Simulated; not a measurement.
**What other settings do to the phonons of EuS (Fm-3m)**

Which inputs matter for the phonons of EuS (Fm-3m), and which break the run?

Calculated with an electronic-structure code; DFT PBEsol+U, scalar-relativistic, plane waves, PAW.

The database entry behind the starting cell differs from later determinations by our own check (0.1 to 0.3 % short, probably kX units), so it need not match the best structure at ambient conditions.

**1. Set-up**

The structure is cubic, space group Fm-3m (No. 225). The conventional cell has a = 5.874 Å, b = 5.874 Å, c = 5.874 Å, α = 90.00°, β = 90.00°, γ = 90.00°. Nearest to Eu lie 6 S at 2.94 Å. Nearest to S lie 6 Eu at 2.94 Å. Farther neighbours and most contacts between anions are not listed.

**2. Modes at Γ**

The cell comes from relaxations at this level that are not shown. The zone centre comes first: it holds the modes that light can see, as far as symmetry allows. The response to a homogeneous field gives the Born charges and the dielectric tensor.

input.yaml

```yaml
crystal:
  lattice:
    - [0.0, 2.9368372935, 2.9368372935]
    - [2.9368372935, 0.0, 2.9368372935]
    - [2.9368372935, 2.9368372935, 0.0]
  atoms:
    - { symbol: Eu, position: [0.0, 0.0, 0.0], spin: 7.53 }
    - { symbol: S, position: [0.5, 0.5, 0.5] }
kpoints:
  mp_grid: { grid: [12, 12, 12] }
hamiltonian:
  xc: pbesol
  hubbard: { sites: [{ species: Eu, l: f, u_eff: 6.0 }] }
scf:
  occupations: { method: gaussian, width: 0.02 }
  convergence: { dr2_threshold: 1.0e-10 }
output:
  eigenvalues: true
  populations: true
magnetization:
  spin_polarized: true
phonons:
  method: dfpt
  dielectric: true
  rigid_motions: translations
```

On the command line:

```sh
> dft run input.yaml --threads 4 --pin off --max-ram 14336MiB --backend cpu --events-out ev --progress --plain --runs-dir out
```

Numbers of over 12 decimals in the logs are rounded to 6 here.

Log:

```text
Eu: projections on atomic orbitals take those of the free atom [Kr 4d10] 4f7 5s2 5p6 5d0 6s2, of charge +0.00 (hamiltonian.pseudopotentials.projection_atoms); the dataset's partial waves leave at most 1.0e-3 of an orbital's norm unspanned inside its sphere
S: projections on atomic orbitals take those of the free atom [Ne] 3s2 3p4, of charge +0.00 (hamiltonian.pseudopotentials.projection_atoms); the dataset's partial waves leave at most 1.6e-7 of an orbital's norm unspanned inside its sphere
Engine: dft, x86_64-unknown-linux-gnu
Pseudopotentials: kind: paw
Pseudopotential: Eu, paw, valence charge 17, recommended cutoff 420 eV (normal), Eu.paw
Pseudopotential: S, paw, valence charge 6, recommended cutoff 420 eV (normal), S.paw
Functional definition: PBEsol
  exchange = pbesol_x
  correlation = pbesol_c
Crystal: 2 atoms, lattice volume = 50.661 Å³
Basis set: ecut = 420 eV, 965 PW (Γ), exchange–correlation on 60×60×60 points (8 copies of the dense FFT grid, shifted against one another)
Bands: 22, of which v1, the nominal top of the filled ones, is band 12 counted from 1 (11 counted from 0)
Symmetry: 48 space group operations
Space group: Fm-3m (ITA 225), of the structure as read, at distance tolerance 3.7e-5 Å
Magnetic group: BNS 225.116 (UNI 1618), of the structure as read, at distance tolerance 3.7e-5 Å
k-points: 72 of 1728
Non-local potential: Eu, projectors of the file, l = 0: 3, l = 1: 2, l = 2: 2, l = 3: 3
Non-local potential: S, projectors of the file, l = 0: 2, l = 1: 2, l = 2: 2
PAW form: soft (Blöchl's): semilocal exchange-correlation on the pseudo side does not see the compensation charge
PAW frozen core: Eu, regenerated for the run's functional, and the local potential with it (the file was generated under x = pbe(κ = 0.804, μ = 0.219515), c = pbe(β = 0.066725))
PAW frozen core: S, regenerated for the run's functional, and the local potential with it (the file was generated under x = pbe(κ = 0.804, μ = 0.219515), c = pbe(β = 0.066725))
PAW one-centre angular grid: Eu, 590 points (default); XC on 64 Gauss nodes
PAW one-centre angular grid: S, 110 points (default); XC on 64 Gauss nodes
Initial density: superposition of atomic densities (chi_scale 0.1, normalization cell)
Initial wavefunctions: pseudopotential atomic-orbital guess
Functional: x = pbesol(κ = 0.804, μ = 0.123457), c = pbesol(β = 0.046)
Initial density: handed on by an earlier stage of this run
SCF 1 converged in 6 iterations: F = -9553.443595 eV  dr2 = 1.58e-12
  greatest PAW one-centre occupation: 1.000 electrons in one spin orbital (limit 2), on the Eu atom at site 0 (counted from 0), in its partial waves of l = 0
Bands: 20, of which v1, the nominal top of the filled ones, is band 12 counted from 1 (11 counted from 0)
k-points: 163 of 1728 (irreducible under 8 space group operations, time reversal used)
Initial density: read from a saved state, or passed on in memory by an earlier SCF of this step, an earlier step, the calling program or the single point that the run made first
Starting moments: Σ|m| = 7.53 μB on 1 of 2 sites; this step starts from the density that it was given
iter 1 solved again at ethr=1.19e-8 eV; its pass at ethr=3.10e-3 eV (dr2=2.74e-6 eV) is discarded
SCF iter   1: F=—  HF=-9553.443595 eV  |F-HF|=—  |Δ(HF+E_count)|=         —  Δρ=3.67e-7 (↑3.67e-7 ↓3.53e-7)  dr2=9.36e-12  dr2_m=5.90e-11  M=7.000 μB ∫|m|=7.144 μB  β_m=0.30  ethr=1.19e-8  ⟨swp⟩=4.2  Hψ=57489  notcnv=0
eigensolver tolerance schedule: the retry pair's looser diagonalisation over-reported the residual by 292835.83 of it (diagonalisation noise at an unbounded share of the residual, at the tolerance the schedule requests for it); recorded, not acted on — ethr = c·dr2/N_el stays at c = 1.0e-1
preconditioner: auto → none  [insulator: Δε(μ)=0.344 eV  Ē_g=13.841 eV  σ=0.020 eV  W_gap=1.00  n_scr=14 (ndim 8)  ℏωp=23.9 eV  f_vac=0.000  D(μ)=0.00/eV (n_scr^D=0)  ε∞_Penn≈4.0]
SCF iter   2: F=—  HF=-9553.443595 eV  |F-HF|=—  |Δ(HF+E_count)|=   2.08e-7  Δρ=2.74e-7 (↑2.56e-7 ↓2.74e-7)  dr2=9.15e-12  dr2_m=3.07e-11  M=7.000 μB ∫|m|=7.144 μB  β_m=0.40  ethr=1.00e-12  ⟨swp⟩=9.3  Hψ=36822  notcnv=0
SCF iter   3: F=-9553.443595 eV  HF=-9553.443595 eV  |F-HF|=2.00e-11  |Δ(HF+E_count)|=  3.27e-11  Δρ=1.85e-7 (↑1.85e-7 ↓1.84e-7)  dr2=3.43e-13  dr2_m=1.57e-11  M=7.000 μB ∫|m|=7.144 μB  ethr=1.00e-12  ⟨swp⟩=4.9  Hψ=27031  notcnv=0
SCF 2 converged in 3 iterations: F = -9553.443595 eV  dr2 = 3.43e-13
NSCF: frozen V_eff on 28 k-points
DFPT response loops at Γ: preconditioner auto → none (the input reference at scf.mixing.eps_inf says where Resta's filter doesn't serve); β = 0.30; Broyden in place of MSR1
── the response to a field inside a basis, on 12×12×12 k-points: an SCF that follows is theirs, and a resumed run solves both again ──
Bands: 16, of which v1, the nominal top of the filled ones, is band 12 counted from 1 (11 counted from 0)
k-points: 182 of 1728 (irreducible under 12 space group operations)
Initial wavefunctions: pseudopotential atomic-orbital guess (no wavefunctions were taken with the density)
Eigensolver: Dense (364 Hₖ)
SCF iter   1: F=—  HF=-9553.442270 eV  |F-HF|=—  |Δ(HF+E_count)|=         —  Δρ=6.27e-5 (↑6.27e-5 ↓4.41e-5)  dr2=8.08e-7  dr2_m=3.32e-7  M=7.000 μB ∫|m|=7.144 μB  β_m=0.30  ethr=1.00e-1
preconditioner: auto → none  [insulator: Δε(μ)=0.484 eV  Ē_g=13.259 eV  σ=0.020 eV  W_gap=1.00  n_scr=14 (ndim 8)  ℏωp=23.9 eV  f_vac=0.000  D(μ)=0.00/eV (n_scr^D=0)  ε∞_Penn≈4.3]
SCF iter   2: F=—  HF=-9553.442270 eV  |F-HF|=—  |Δ(HF+E_count)|=   9.36e-7  Δρ=4.89e-5 (↑4.89e-5 ↓3.08e-5)  dr2=5.59e-7  dr2_m=2.27e-7  M=7.000 μB ∫|m|=7.144 μB  β_m=0.61  ethr=3.51e-9
SCF iter   3: F=—  HF=-9553.442272 eV  |F-HF|=—  |Δ(HF+E_count)|=   1.19e-6  Δρ=2.23e-5 (↑2.23e-5 ↓6.52e-6)  dr2=3.77e-7  dr2_m=3.65e-8  M=7.000 μB ∫|m|=7.144 μB  β_m=0.48  ethr=2.43e-9
SCF iter   4: F=—  HF=-9553.442271 eV  |F-HF|=—  |Δ(HF+E_count)|=   1.51e-7  Δρ=3.33e-6 (↑3.33e-6 ↓1.43e-6)  dr2=2.62e-9  dr2_m=1.86e-9  M=7.000 μB ∫|m|=7.144 μB  β_m=0.51  ethr=1.64e-9
SCF iter   5: F=—  HF=-9553.442271 eV  |F-HF|=—  |Δ(HF+E_count)|=  3.37e-10  Δρ=1.34e-6 (↑1.34e-6 ↓7.29e-7)  dr2=2.44e-10  dr2_m=3.03e-10  M=7.000 μB ∫|m|=7.144 μB  β_m=0.61  ethr=1.14e-11
SCF iter   6: F=-9553.442271 eV  HF=-9553.442271 eV  |F-HF|=1.82e-11  |Δ(HF+E_count)|=  1.47e-10  Δρ=2.36e-7 (↑2.36e-7 ↓1.96e-7)  dr2=1.57e-11  dr2_m=5.59e-12  M=7.000 μB ∫|m|=7.144 μB  ethr=1.06e-12
SCF 1 converged in 6 iterations: F = -9553.442271 eV  dr2 = 1.57e-11
  greatest PAW one-centre occupation: 1.001 electrons in one spin orbital (limit 2), on the Eu atom at site 0 (counted from 0), in its partial waves of l = 0
DFPT response loops at Γ: mixed as the last ones told, above
WARN: field response: ε∞ stands inside a basis, on 12×12×12 points; the force constants stand on the 12×12×12 k-mesh, whose period is 12.73 times the interband length at k = (0.0000, -0.5000, -0.5000) (spin ↑), direct gap 0.779 eV, under 14: take them and everything formed from them as unconverged, and compare with a denser kpoints.mp_grid
SCF converged after 3 iterations
Magnetization: 7.0000 μB (15.0000 up, 8.0000 down)
Absolute magnetization: 7.1442 μB (∫|ρ↑−ρ↓|, with the PAW one-centre terms)
Spin contamination: 0.0100 ħ² per cell (⟨S²⟩ above its minimum at these occupations)
Per-site moments (μB) at R_I (Å): [(6.843689, 1.211445), (-0.067960, 1.211445)]
Free energy (F): -9553.443595 eV
Harris-Foulkes:  -9553.443595 eV  (|F-HF|=2.00e-11)
Internal energy: -9553.443595 eV  (E = F + TS)
E sigma→0 (E₀):  -9553.443595 eV
Fermi energy:    9.648769 eV
--- Per-component energies (eV) ---
  E_band       = -8.771869
  E_kinetic    = 459.688501
  E_local      = -2121.184737  (includes V_loc(G=0)·N_el)
  E_nonlocal   = 510.156371
  E_hartree    = 843.835860
  E_xc         = -272.772688
  E_vxc        = -290.724302  (∫ρ·V_xc dr)
  E_hubbard    = 0.161777  (on-site DFT+U / exact-exchange correction)
  E_vhub       = -20.601952  (the Hubbard potential's part of the band-sum identity)
  E_paw        = -6874.972284  (= ΣΔE_a)
  E_vpaw       = -233.777446  (= ΣTr[D̂ρ^β])
  E_aug_tail   = 0.000001  (compensation charges beyond the density's cutoff)
  E_ewald      = -2099.005179
  E_core_change = 0.648780  (= ΣΔE_core)
  E_smearing   = -0.000000  (= −TS)
  E_closure    = 0.000000  (closes the sum)
  Σ components = -9553.443595   (vs F -9553.443595, Δ=0.00e0)
--- Band table (eV; the first three rows and the last of 326) ---
  k-point 0 ↑: bands = [... 8 lower, 8.1888, 8.4203, 8.4203, 8.4203, 9.4768, 9.4768, 9.4768, 11.7646, ... 4 higher]
  k-point 1 ↑: bands = [... 8 lower, 8.1947, 8.4071, 8.4071, 8.4207, 9.2389, 9.3231, 9.3231, 11.8702, ... 4 higher]
  k-point 2 ↑: bands = [... 8 lower, 8.2102, 8.3732, 8.3732, 8.4217, 8.8716, 9.0064, 9.0064, 11.9970, ... 4 higher]
  k-point 162 ↓: bands = [... 8 lower, 13.1016, 13.1016, 15.2560, 15.9183, 17.1126, 18.6689, 18.6689, 18.9403, ... 4 higher]
Occupation matrices written to <dir>
--- Phonons (Γ-DFPT): 2 representative perturbations + reference, on 163 of 1728 k-points (Σ response iterations 21) ---
  k mesh reduced under 8 symmetry operations, with k and −k counted as one. Each operation leaves every solved perturbation unchanged. A smaller set is not considered because the run has a Hubbard term
  ASR residual: 1.292e-5 → 0.000e0 eV/Å²; symmetrization residual: 4.084e-8 eV/Å²
  ASR residual per site (eV/Å²): 1.29e-5 3.91e-6
  Γ frequencies (cm⁻¹): 0.00 0.00 0.00 176.21 176.21 176.21
  ε∞ (high-frequency dielectric tensor):
        7.424831     0.000000    -0.000000
        0.000000     7.424831     0.000000
       -0.000000     0.000000     7.424831
  ε⁰ (static dielectric tensor: ions relaxed, cell fixed):
       15.649990    -0.000000    -0.000000
       -0.000000    15.649990     0.000000
       -0.000000     0.000000    15.649990
  ε⁰ − ε∞ (ionic part):
        8.225158    -0.000000     0.000000
       -0.000000     8.225158     0.000000
        0.000000     0.000000     8.225158
  softest optical mode at Γ: 176.21 cm⁻¹; the repairs (sum rule, projections) moved no ω² at Γ by more than (0.19 cm⁻¹)²
  Born effective charges Z* (e; rows j = field, columns β = displacement):
    site 0:
         2.63836   -0.00000    0.00000
        -0.00000    2.63836   -0.00000
        -0.00000   -0.00000    2.63836
    site 1:
        -2.63836    0.00000   -0.00000
         0.00000   -2.63836    0.00000
         0.00000    0.00000   -2.63836
  Z* charge neutrality: 8.109e-4 e pre-enforcement
  solved inside a basis spanned on kpoints, on 12×12×12 k-points, its susceptibility summed on 16×16×16: ε∞ is read to err by 2.2e-2, Z* by 1.8e-2 e (field_mesh: kpoints solves on kpoints); Z* is corrected for what the basis lacks
  optical modes at Γ without the LO–TO term, one row a degenerate level:
      ω (cm⁻¹)  modes    IR ((D/Å)²/amu)
        176.21      3            18.1979
  optical modes at Γ + LO–TO along q̂ = [1.0000, 0.0000, 0.0000]:
      ω (cm⁻¹)  modes    IR ((D/Å)²/amu)
        176.21      2            12.1319
        255.82      1             6.0660
  optical modes at Γ + LO–TO along q̂ = [0.0000, 1.0000, 0.0000]:
      ω (cm⁻¹)  modes    IR ((D/Å)²/amu)
        176.21      2            12.1319
        255.82      1             6.0660
  optical modes at Γ + LO–TO along q̂ = [0.0000, 0.0000, 1.0000]:
      ω (cm⁻¹)  modes    IR ((D/Å)²/amu)
        176.21      2            12.1319
        255.82      1             6.0660
--- Löwdin populations: 2 sites ---
  site symbol       q [e]    m [muB]
     0     Eu     16.7573     7.0877
     1      S      6.2123    -0.0954
  spilling = 0.001322 (of n_electrons = 23.000000)
```

Elapsed: 75 s, on 4 threads of Intel Xeon 6975P-C (Granite Rapids), shared host; peak memory 1.8 GiB; 4.5 min of CPU time.

Reading the cycles: dr2 is the Hartree energy of the density residual (eV), the measure of convergence; HF is the Harris–Foulkes estimate of the energy, which meets the free energy F at convergence.

This step gave:

```
magnetization                                           : 7.000 μB
absolute magnetization                                  : 7.144 μB
site moments                                            : 6.844, -0.06796 μB
gap on the k-mesh                                       : 0.3439 eV
volume per atom                                         : 25.33 Å³
gap by spin                                             : 0.3439, 2.175 eV
sum-rule residual before enforcement                    : 1.29e-5 eV/Å²
miss of the charge sum rule                             : 8.11e-4 e
estimated error of the dielectric tensor                : 0.02191
estimated error of the Born charges                     : 0.01800 e
point group                                             : m-3m
highest optical mode at the zone centre (no LO-TO term) : 176.2 cm⁻¹
lowest optical zone-centre mode                         : 176.2 cm⁻¹
mean high-frequency dielectric constant                 : 7.425
largest Born charge (third of the trace)                : 2.638 e
mean static dielectric constant                         : 15.65
```

Without the LO-TO term. Patterns of degenerate modes are one choice out of their space. The modes at Γ (shares of kinetic energy by element, %):

| mode | frequency (cm⁻¹) | symmetry | Eu % | S % |
| --- | --- | --- | --- | --- |
| 1 | 0.0 | acoustic | 83 | 17 |
| 2 | 0.0 | acoustic | 83 | 17 |
| 3 | 0.0 | acoustic | 83 | 17 |
| 4 | 176.2 | T1u | 17 | 83 |
| 5 | 176.2 | T1u | 17 | 83 |
| 6 | 176.2 | T1u | 17 | 83 |

Displacements in mode 6 (176.2 cm⁻¹), the largest set to 1:
```
Eu1  0.00  0.00 -0.21
S2   0.00  0.00  1.00
```

Before it was imposed, the acoustic sum rule was missed by 1.3e-5 eV/Å² and the charge sum rule by 8.1e-4 e. Small misses are needed for a sound result but don't prove that mesh and cutoff are converged. The lowest optical mode is real, 176 cm⁻¹.

The log warns of the k mesh: “the force constants stand on the 12×12×12 k-mesh, whose period is 12.73 times the interband length at k = (0.0000, -0.5000, -0.5000) (spin ↑), direct gap 0.779 eV, under 14: take them and everything formed from them as unconverged”.

(Continued in part 2 of 4.)

[Logs are printed without paths, hosts, clocks, repeated set-up lines and the standing remarks that a program may print on its own settings, such as how far it seeks lower states.]

[Hosts, paths, dates, database ids (printed as entryN), source tags and the programs' standing remarks are cut or masked in the printed files.]
